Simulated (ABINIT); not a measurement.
**In2S3 (R-3c): changed settings of a GW run in ABINIT**

Aim: change inputs of a GW run on In2S3 (R-3c) and see what moves.

Calculated with ABINIT 10.8.3; PBEsol and many-body steps on it, plane waves.

Most raw output is cut from this account.

### Step 1. Set-up

Symmetry: R-3c, No. 167, trigonal system. Conventional cell: a = 6.561 Å, b = 6.561 Å, c = 17.570 Å, α = 90.00°, β = 90.00°, γ = 120.00°. In has 6 S at 2.51 to 2.75 Å nearest. S has 4 In at 2.51 to 2.75 Å nearest. Farther neighbours and most contacts between anions are not listed.

The cell and positions come from the Crystallography Open Database and are kept as given unless a step says otherwise.

### Step 2. Screening, 2×2×2 mesh, 346 bands, screening to 152.4 eV

This step: ABINIT 10.8.3; RPA screening on PBEsol, plane waves, norm-conserving pseudopotentials.

The RPA dielectric matrix is built and inverted for each q.

The input, run.abi:

```
acell 3*1.0 Angstrom
rprim 
  3.280500000020 1.893997558088 5.856666666700
  -3.280500000020 1.893997558088 5.856666666700
  0.000000000000 -3.787995116177 5.856666666700
ntypat 2
znucl 49 16
natom 10
typat 1 1 1 1 2 2 2 2 2 2
xred 
  0.355000000000 0.355000000000 0.355000000000
  0.145000000000 0.145000000000 0.145000000000
  0.645000000000 0.645000000000 0.645000000000
  0.855000000000 0.855000000000 0.855000000000
  0.560000000000 0.940000000000 0.250000000000
  0.250000000000 0.560000000000 0.940000000000
  0.940000000000 0.250000000000 0.560000000000
  0.440000000000 0.060000000000 0.750000000000
  0.750000000000 0.440000000000 0.060000000000
  0.060000000000 0.750000000000 0.440000000000
pp_dirpath "pseudos"
pseudos "In.upf, S.upf"
ecut 31
ngkpt 2 2 2
nshiftk 1
shiftk 0 0 0
kptopt 1
chksymbreak 0
istwfk *1
occopt 1
irdwfk 1
optdriver 3
nband 346
ecuteps 5.6
inclvkb 2
awtr 1
symchi 1
indata_prefix "in"
outdata_prefix "out"
tmpdata_prefix "tmp"
```

Command:

```
> OMP_NUM_THREADS=1 mpirun -n 8 abinit run.abi > log
```

Wall time 2.5 min (8 MPI ranks of AMD EPYC 9R45, shared host); peak memory 6.7 GiB.

Numbers from this step:

* ε∞ with local fields, on this mesh, along the program's q direction: 41.70
* the same without local fields: 43.84
* plasma frequency: 23.57 eV
* plane waves in the screening matrix: 941

Local fields lower ε∞ by 5 %. On a Γ-centred mesh this coarse the value itself is usually too large, while a short band sum pulls it down.

### Step 3. Base

The self-energy is evaluated for the states that the input lists, and the levels follow from it, in one-shot runs by the linearised quasiparticle equation.

This step: G0W0 on PBEsol, plane waves, norm-conserving pseudopotentials.

run.abi, as its differences from that of step 2:

```diff
@@ -31,8 +31,17 @@
 irdwfk 1
-optdriver 3
+optdriver 4
 nband 346
+gwcalctyp 0
+ecutsigx 31
+symsigma 1
+nkptgw 2
+kptgw 
+  0.5000000000 0.0000000000 0.0000000000
+  0.0000000000 0.0000000000 0.0000000000
+bdgw 
+  43 46
+  43 46
 ecuteps 5.6
-inclvkb 2
-awtr 1
-symchi 1
+irdscr 1
+ppmodel 1
 indata_prefix "in"
```

It took 52 s on 8 MPI ranks; peak memory 5.6 GiB; 6.9 min of CPU time.

This step gave:

| Property | Result |
| --- | --- |
| G0W0 gap on the points computed | 1.08 eV |
| starting gap on the mesh | 0.6106 eV |
| k of the valence top | 0.5, 0, 0 |
| k of the conduction bottom | 0, 0, 0 |
| Z at the valence top | 0.77 |
| Z at the conduction bottom | 0.795 |
| least direct G0W0 gap on the computed points | 1.214 eV |

The gap on the mesh goes from 0.61 eV to 1.08 eV, a correction of +0.47 eV.

### Step 4. Coulomb singularity

run.abi, as its differences from that of step 3:

```diff
@@ -46,2 +46,3 @@
 ppmodel 1
+gw_icutcoul 0
 indata_prefix "in"
```

Wall time 51 s (8 MPI ranks); peak memory 5.6 GiB.

Numbers from this step:

| Quantity | Value |
| --- | --- |
| G0W0 gap on the points computed | 1.111 eV |
| starting gap on the mesh | 0.6106 eV |
| k of the valence top | 0.5, 0, 0 |
| k of the conduction bottom | 0, 0, 0 |
| Z at the valence top | 0.769 |
| Z at the conduction bottom | 0.792 |
| least direct G0W0 gap on the computed points | 1.250 eV |

Against G0W0 in ABINIT (2×2×2 mesh, 346 bands, screening to 152.4 eV, Godby-Needs plasmon pole), the gap moves by +0.031 eV.

### Step 5. Side by side

Times are wall times on 8 MPI ranks of AMD EPYC 9R45, shared host, good to a factor of about two. A run's time includes the screening step that it read.

| run | mesh | bands | screening cutoff (eV) | DFT gap (eV) | gap on the mesh (eV) | direct (eV) | ε∞ used | time |
| --- | --- | --- | --- | --- | --- | --- | --- | --- |
| base | 2×2×2 | 346 | 152.4 | 0.611 | 1.080 | 1.214 | 41.70 | 3.3 min |
| Coulomb singularity | 2×2×2 | 346 | 152.4 | 0.611 | 1.111 | 1.250 | 41.70 | 3.3 min |

### Step 6. What came out

| Item | Value |
| --- | --- |
| base | 1.080 eV |
| Coulomb singularity | 1.111 eV |
| known limits | not at the basis limit; exchange with frozen shells missing; mesh may overstate the screening; no spin-orbit coupling; coarse k mesh |

In words: Coulomb singularity: +0.031 eV against base (keys changed: gw_icutcoul). Bands and cutoff are finite, so the gap is not at the basis limit. The miss can reach some tenths of an eV and take either sign; the mesh is an error of its own. In the G0W0 runs levels were corrected at 2 k points alone, so a gap called «on the mesh» is the least over those, and an edge elsewhere would be missed. The 2×2×2 mesh is coarse for this cell, which bears on the long-range parts of exchange and screening. The norm-conserving file of at least one element keeps a d shell over frozen s and p shells of the same row. Exchange with those shells is missing from the self-energy, an error of 0.3 to 0.9 eV in cases checked, whose sign depends on which edge lies on those atoms. The RPA ε∞ on this mesh reaches over 25; with a narrow direct gap a coarse mesh can overstate it, and the correction is then too small. The many-body steps are scalar-relativistic: spin-orbit coupling is not in them.

[Paths, hosts, dates, memory and timing lines, banners, echoed tables and standing remarks are left out of the program output.]

[Logs are printed without paths, hosts, clocks, repeated set-up lines and the standing remarks that a program may print on its own settings, such as how far it seeks lower states.]

[Runs of the session that timed out or met a known fault of the program may be left out.]

[Hosts, paths, dates, database ids (printed as entryN), source tags and the programs' standing remarks are cut or masked in the printed files.]

[G0W0 gaps are taken among the corrected bands and points alone; a level outside them can change the order at an edge.]

[Where the unnamed code stands beside ABINIT at settings called matched, ABINIT's density can come from a denser mesh and the files from another edition; pairs whose starting gaps differed by over 0.03 eV were left out, so agreement reads better than it is.]
